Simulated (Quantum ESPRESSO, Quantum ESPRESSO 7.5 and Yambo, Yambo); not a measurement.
**BN (Fmm2): bands and cutoff in G0W0 with Yambo**

Aim: raise bands and screening cutoff together for BN (Fmm2) and follow gap.

Program: Quantum ESPRESSO 7.5 and Yambo 5.3.0. Level of theory: LDA and many-body steps on it, plane waves. Results are calculated unless marked as measured.

### Step 1. The starting structure

Symmetry: Fmm2, No. 42, orthorhombic system. The conventional cell has a = 2.503 Å, b = 6.991 Å, c = 4.332 Å, α = 90.00°, β = 90.00°, γ = 90.00°. Nearest to B lie 3 N at 1.44 Å. Nearest to N lie 3 B at 1.44 Å. Farther neighbours and most contacts between anions are not listed.

The cell and positions are those that the Materials Project relaxed with its own functionals (PBE, PBE+U or r2SCAN), kept fixed. This is not the form that BN usually takes at ambient conditions.

### Step 2. Empty states on the mesh, 6×6×6 mesh, 227 bands

This step: Quantum ESPRESSO 7.5; DFT, LDA, plane waves, norm-conserving pseudopotentials.

The sums over transitions need many empty states on a uniform mesh; this step solves for them.

File pw.in:

```
&control
  calculation = 'nscf'
  prefix = 'x'
  outdir = 'o'
  pseudo_dir = 'pseudo'
/
&system
  ibrav = 0
  nat = 2
  ntyp = 2
  ecutwfc = 72.0
  nbnd = 227
  force_symmorphic = .true.
/
&electrons
  conv_thr = 1e-9
  electron_maxstep = 80
  diago_full_acc = .true.
  diago_thr_init = 5e-6
/
ATOMIC_SPECIES
  B 10.81 B.upf
  N 14.007 N.upf
CELL_PARAMETERS angstrom
  0.0000000000 3.4953158300 2.1660912400
  1.2516321000 -0.0000000000 2.1660912400
  1.2516321000 3.4953158300 0.0000000000
ATOMIC_POSITIONS crystal
  B 0.0000486500 0.0000486500 0.9999513500
  N 0.6666666667 0.6666666667 0.3333333333
K_POINTS automatic
  6 6 6 0 0 0
```

Started as:

```console
> OMP_NUM_THREADS=1 mpirun -n 4 pw.x -nk 4 -in pw.in > pw.out
```

Log:

```text
Program PWSCF v.7.5 starts

     This program is part of the open-source Quantum ESPRESSO suite
     for quantum simulation of materials; please cite
         "P. Giannozzi et al., J. Phys.:Condens. Matter 21 395502 (2009);
         "P. Giannozzi et al., J. Phys.:Condens. Matter 29 465901 (2017);
         "P. Giannozzi et al., J. Chem. Phys. 152 154105 (2020);
     in publications or presentations arising from this work. More details at

     Atomic positions and unit cell read from directory:
     o/x.save/

     Message from routine setup:
[...]
k = 0.5476 0.1961-0.3164 (  1326 PWs)   bands (ev):

[...]
131.3657 132.3408 134.7508 135.1669 136.8007 138.2658 140.7829 141.3622
     [... 17 further rows ...]
   284.1679 285.0823 285.6713 286.2775 286.8013 287.4573 287.9617 289.4757
   290.9053 291.9826 292.2770

          k =-0.8213-0.2941 0.4746 (  1316 PWs)   bands (ev):

     [... further k-points ...]

     highest occupied, lowest unoccupied level (ev):     4.0346    7.7149

     XML data file, pseudopotentials, collected wavefunctions

=------------------------------------------------------------------------------=
   JOB DONE.
=------------------------------------------------------------------------------=
```

It took 46 s on 4 MPI ranks of Arm Neoverse V1, shared host; peak memory 0.3 GiB.

This step gave:

| Item | Value |
| --- | --- |
| gap | 3.680 eV |
| k of the valence top | -0.5, 0.3333, -0.1667 |
| k of the conduction bottom | 0, -0.5, -0.5 |
| least direct gap | 4.442 eV |
| k points computed | 46 |
| lowest point of the top converged band, above the valence top | 281.6864 eV |

On this mesh the gap is 3.680 eV.

The density comes from a self-consistent run that is not shown.

### Step 3. Conversion and set-up

This step: Yambo 5.3.0; conversion and set-up on LDA, plane waves, norm-conserving pseudopotentials.

The states are converted to the many-body program's format and the q mesh is built.

Started as:

```console
> (cd o/x.save; p2y > p2y.log; mv SAVE ../..); yambo > setup.log
```

Log:

```text
 Yambo, version 5.3.0

 [02] CORE Variables Setup
 =========================

  [02.01] Unit cells
  ==================

  Cell kind             :  Unknown
  Atoms in the cell     :  B  N
  number of B  atoms    :  1
  number of N  atoms    :  1

  List of atomic masses
  Mass of B     :  10.81000
  Mass of N     :  14.00700

  List of atomic coordinates    : [cc]
  B1       :   2.36524      6.60519     0.398280E-3  order 1
  N1       :  2.365242  6.605190  5.457759  order 2

  Alat factors          :  6.605190  4.093319  6.605190 [a.u.]
[...]
Q [ 1]         [rlu]:  0.000000  0.000000  0.000000
 Q [ 2]         [rlu]: -0.82778E-16 -0.27266E-16  0.16667
 Q [ 3]         [rlu]: -0.12939E-15 -0.46124E-16  0.33333
[...]
Q [ 8]         [rlu]:  0.11082E-15  0.16667     -0.33333
 Q [ 9]         [rlu]:  0.73880E-16  0.16667     -0.16667
 Q [10]         [rlu]: -0.11772E-15  0.33333      0.33333
     [... 34 further rows ...]
 Q [45]         [rlu]:  0.500000  0.333333 -0.166667
 Q [46]         [rlu]: -0.50000     -0.50000     -0.21554E-16

  [03.01] X indexes
  =================

   [03.01.01] Sigma indexes
   ========================

 [06] Game Over & Game summary
```

Hardware: 1 MPI rank.

### Step 4. 31 bands, 122.5 eV

Now the one-shot GW correction: screening in the RPA, then the self-energy of the levels asked for.

This step: G0W0 on LDA, plane waves, norm-conserving pseudopotentials.

File gw1.in:

```
HF_and_locXC
gw0
dyson
ppa
em1d
rim_cut
RandQpts= 1000000
RandGvec= 1 RL
EXXRLvcs= 72 Ry
VXCRLvcs= 288 Ry
Chimod= "HARTREE"
% BndsRnXp
 1 | 31 |
%
NGsBlkXp= 9 Ry
% LongDrXp
 1 | 1 | 1 |
%
% GbndRnge
 1 | 31 |
%
DysSolver= "n"
ExtendOut
PPAPntXp= 27.21138 eV
% QPkrange
 45 | 45 | 3 | 6 |
 13 | 13 | 3 | 6 |
 10 | 10 | 3 | 6 |
 1 | 1 | 3 | 6 |
%
```

Started as:

```console
> OMP_NUM_THREADS=1 mpirun -n 4 yambo -F gw1.in -J gw1 -C gw1 > gw1.log
```

Log:

```text
 Yambo, version 5.3.0

 [02] CORE Variables Setup
 =========================

  [... cell, symmetries and grids as in the set-up ...]

  [02.05] Energies & Occupations
  ==============================

  [X] === General ===
  [X] Electronic Temperature                        :  0.000000  0.000000 [eV K]
  [X] Bosonic    Temperature                        :  0.000000  0.000000 [eV K]
  [X] Finite Temperature mode                       : no
  [X] El. density                                   :  0.42210E+24 [cm-3]
  [X] Fermi Level                                   :  4.034550 [eV]

  [X] === Gaps and Widths ===
  [X] Conduction Band Min                           :  3.680383 [eV]
  [X] Valence Band Max                              :  0.000000 [eV]
  [X] Filled Bands                                  :   4
  [X] Empty Bands                                   :    5  227
  [X] Direct Gap                                    :  4.442459 [eV]
  [X] Direct Gap localized at k                     :  10
  [X] Indirect Gap                                  :  3.680383 [eV]
  [X] Indirect Gap between kpts                     :   45   13
  [X] Last valence band width                       :  4.042802 [eV]
  [X] 1st conduction band width                     :  5.561481 [eV]

 [03] Transferred momenta grid and indexing
 ==========================================

 IBZ Q-points                                      :   46
 BZ  Q-points                                      :  216

 K/Q-points units:
 rlu = crystal or reduced units; cc = cartesian coordinates; iku = interal k-units

 Q [ 1]         [rlu]:  0.000000  0.000000  0.000000
 Q [ 2]         [rlu]: -0.82778E-16 -0.27266E-16  0.16667
 Q [ 3]         [rlu]: -0.12939E-15 -0.46124E-16  0.33333
 Q [ 4]         [rlu]:  0.66247E-16  0.10736E-16 -0.50000
 Q [ 5]         [rlu]: -0.51873E-16  0.16667      0.16667
 Q [ 6]         [rlu]: -0.11600E-15  0.16667      0.33333
 Q [ 7]         [rlu]:  0.75432E-16  0.16667     -0.50000
 Q [ 8]         [rlu]:  0.11082E-15  0.16667     -0.33333
 Q [ 9]         [rlu]:  0.73880E-16  0.16667     -0.16667
 Q [10]         [rlu]: -0.11772E-15  0.33333      0.33333
     [... 34 further rows ...]
 Q [45]         [rlu]:  0.500000  0.333333 -0.166667
 Q [46]         [rlu]: -0.50000     -0.50000     -0.21554E-16

 [04] Coloumb potential Random Integration (RIM)
 ===============================================

  [04.01] RIM initialization
  ==========================

  * Diagonal components only detected *

  8 x (sBL volume)        :  0.071831 [a.u.]
  sBZ random points       :  1000000
  Points outside the sBZ  :   7991667
  RL volume               :  1.939426 [a.u.]
  Integrated volume       :  1.941448 [a.u.]

  [04.02] RIM integrals
  =====================

  Gamma point sphere radius             :  0.075403 [a.u.]
  Points outside the sphere             :   799626
  [Int_sBZ(q=0) 1/q^2]*(Vol_sBZ)^(-1/3) =:  7.572149
                                 should be <:  7.795600

  Summary of Coulomb integrals for non-metallic bands |Q|[au] RIM/Bare

  Q [1] 0.100000E-4 0.971336 * Q [14] 0.158542 0.868248
  Q [19] 0.255831 1.116805 * Q [2] 0.267679 1.099636
  Q [9] 0.300973 1.053053 * Q [32] 0.317083 0.967442
  Q [15] 0.349174 1.022031 * Q [31] 0.407420 1.006907
  Q [5] 0.442744 1.040188 * Q [23] 0.450056 1.035930
  Q [20] 0.470274 1.029907 * Q [33] 0.471661 1.000445
[...]
Q [28] 0.830414 1.009136 * Q [10] 0.885489 1.010488
  Q [45] 0.886040 1.010185 * Q [24] 0.899570 1.009800
  Q [39] 0.900113 1.009487 * Q [13] 0.902920 1.006272

 [05] Dipoles
 ============

  [05.01] Setup: observables and procedures
  =========================================

 [06] Dynamic Dielectric Matrix (PPA)
 ====================================

 [WR./gw1//ndb.pp]---------------------------------------------------------------
  Brillouin Zone Q/K grids (IBZ/BZ)                :   46  216   46  216
  RL vectors                                       :  1979 [WF]
  Coulomb cutoff potential                         : none
  Electronic Temperature                           :  0.000000 [K]
  Bosonic    Temperature                           :  0.000000 [K]
  PPA    diel. fun.  energies                      : Slater exchange(X)+Perdew & Wang(C)
  wavefunctions                                    : Slater exchange(X)+Perdew & Wang(C)
  Global Gauge                                     : length
  X matrix size                                    :   63
  X band range                                     :   1  31
  X e/h energy range                               : -1.000000 -1.000000 [eV]
  X Time ordering                                  : R
  X Hxc Kernel                                     : HARTREE
  X Drude frequency                                :  0.000000  0.000000
  X poles                                          :  100.0000 [o/o]
  RL vectors in the sum                            :  1979
  [r,Vnl] included                                 : yes
  Field direction                                  :  0.577350E-5  0.577350E-5  0.577350E-5
  BZ energy Double Grid                            : no
  BZ energy DbGd points                            : 0
  BZ Q point size factor                           : -1.000000
  X Optical Averaged directions                    : none

 [07] Local Exchange-Correlation + Non-Local Fock
 ================================================

 [VXC] Plane waves :  10505
 [EXS] Plane waves :  1309

 QP @ state[ 1 ] K range:  1  1
 QP @ state[ 1 ] b range:   3   6
 QP @ state[ 2 ] K range:  10  10
 QP @ state[ 2 ] b range:   3   6
 QP @ state[ 3 ] K range:  13  13
 QP @ state[ 3 ] b range:   3   6
 QP @ state[ 4 ] K range:   45   45
 QP @ state[ 4 ] b range:   3   6

 [xc] Functional : Slater exchange(X)+Perdew & Wang(C)
 [xc] LIBXC used to calculate xc functional
  PP Number of Atomic Species                      :  2
  NLCC RL compoments                               :  10505
  PP Number of Atomic Species                      :  2
  NLCC RL compoments                               :  10505

 [xc] E_xc :  -3.636132 [Ha]
      E_xc :  -7.272263 [Ry]

  Local XC kind (lXC) : Slater exchange(X)+Perdew & Wang(C)
  Non-Local XC kind (nlXC) : Hartree-Fock

  Corrections @ K [1] :  [eV]
 <3|nlXC|3> = -22.62063  0.75123E-17 <3|lXC|3> = -18.18891  0.000000
 <4|nlXC|4> = -22.65896  0.22292E-16 <4|lXC|4> = -18.20675  0.18882E-15
 <5|nlXC|5> = -4.060882 -0.25491E-17 <5|lXC|5> = -8.586310  0.000000
 <6|nlXC|6> = -7.387177 -0.41905E-18 <6|lXC|6> = -14.33156 -0.18882E-15

  Corrections @ K [10] :  [eV]
 <3|nlXC|3> = -22.63124  0.68589E-17 <3|lXC|3> = -15.99922 -0.47204E-16
 <4|nlXC|4> = -19.47780 -0.15530E-16 <4|lXC|4> = -16.22678 -0.56645E-15
[...]
Corrections @ K [13] :  [eV]
[...]
Corrections @ K [45] :  [eV]
[...]
<4|nlXC|4> = -19.69606 -0.18576E-16 <4|lXC|4> = -16.53119 -0.18882E-15
 <5|nlXC|5> = -5.813975 -0.50474E-17 <5|lXC|5> = -11.38521  0.000000
 <6|nlXC|6> = -4.814170  0.11514E-18 <6|lXC|6> = -11.26791 -0.47204E-16

 [08] Dyson equation: Newton solver
 ==================================

  [08.01] G0W0 (W PPA)
  ====================

  [  GW  ] Bands range     :   1  31
  [GW/PPA] G damping       :  0.100000 [eV]

  QP @ state[ 1 ] K range:  1  1
  QP @ state[ 1 ] b range:   3   6
  QP @ state[ 2 ] K range:  10  10
  QP @ state[ 2 ] b range:   3   6
  QP @ state[ 3 ] K range:  13  13
  QP @ state[ 3 ] b range:   3   6
  QP @ state[ 4 ] K range:   45   45
  QP @ state[ 4 ] b range:   3   6

   Sc/G bands                                       :   1  31
   Sc/G damping                                     :  0.100000 ev
   Sc bands terminator                              : no
   Sx RL components                                 :  1309

   QP @ state[ 1 ] K range                          :  1  1
   QP @ state[ 1 ] b range                          :   3   6
   QP @ state[ 2 ] K range                          :  10  10
   QP @ state[ 2 ] b range                          :   3   6
   QP @ state[ 3 ] K range                          :  13  13
   QP @ state[ 3 ] b range                          :   3   6
   QP @ state[ 4 ] K range                          :   45   45
   QP @ state[ 4 ] b range                          :   3   6
   GF energies kind                                 : Slater exchange(X)+Perdew & Wang(C)
   GF WF`s kind                                     : Slater exchange(X)+Perdew & Wang(C)
   Xs energies kind                                 : Slater exchange(X)+Perdew & Wang(C)
   Xs WF`s kind                                     : Slater exchange(X)+Perdew & Wang(C)

 [11] Game Over & Game summary
```

This step gave:

```yaml
g0w0_gap_on_the_mesh: 5.279 eV
starting_gap_on_the_mesh: 3.680 eV
k_of_the_valence_top: -0.5, 0.3333, -0.1667
k_of_the_conduction_bottom: 0, -0.5, -0.5
least_direct_g0w0_gap_on_the_computed_points: 6.173 eV
z_at_the_valence_top: 0.8133
z_at_the_conduction_bottom: 0.8436
```

The gap on the mesh goes from 3.68 eV to 5.28 eV, a correction of +1.60 eV.

(Continued in part 2 of 2.)

[Paths, hosts, dates, memory and timing lines, banners, echoed tables and standing remarks are left out of the program output.]

[Logs are printed without paths, hosts, clocks, repeated set-up lines and the standing remarks that a program may print on its own settings, such as how far it seeks lower states.]

[Runs of the session that timed out or met a known fault of the program may be left out.]

[Hosts, paths, dates, database ids (printed as entryN), source tags and the programs' standing remarks are cut or masked in the printed files.]
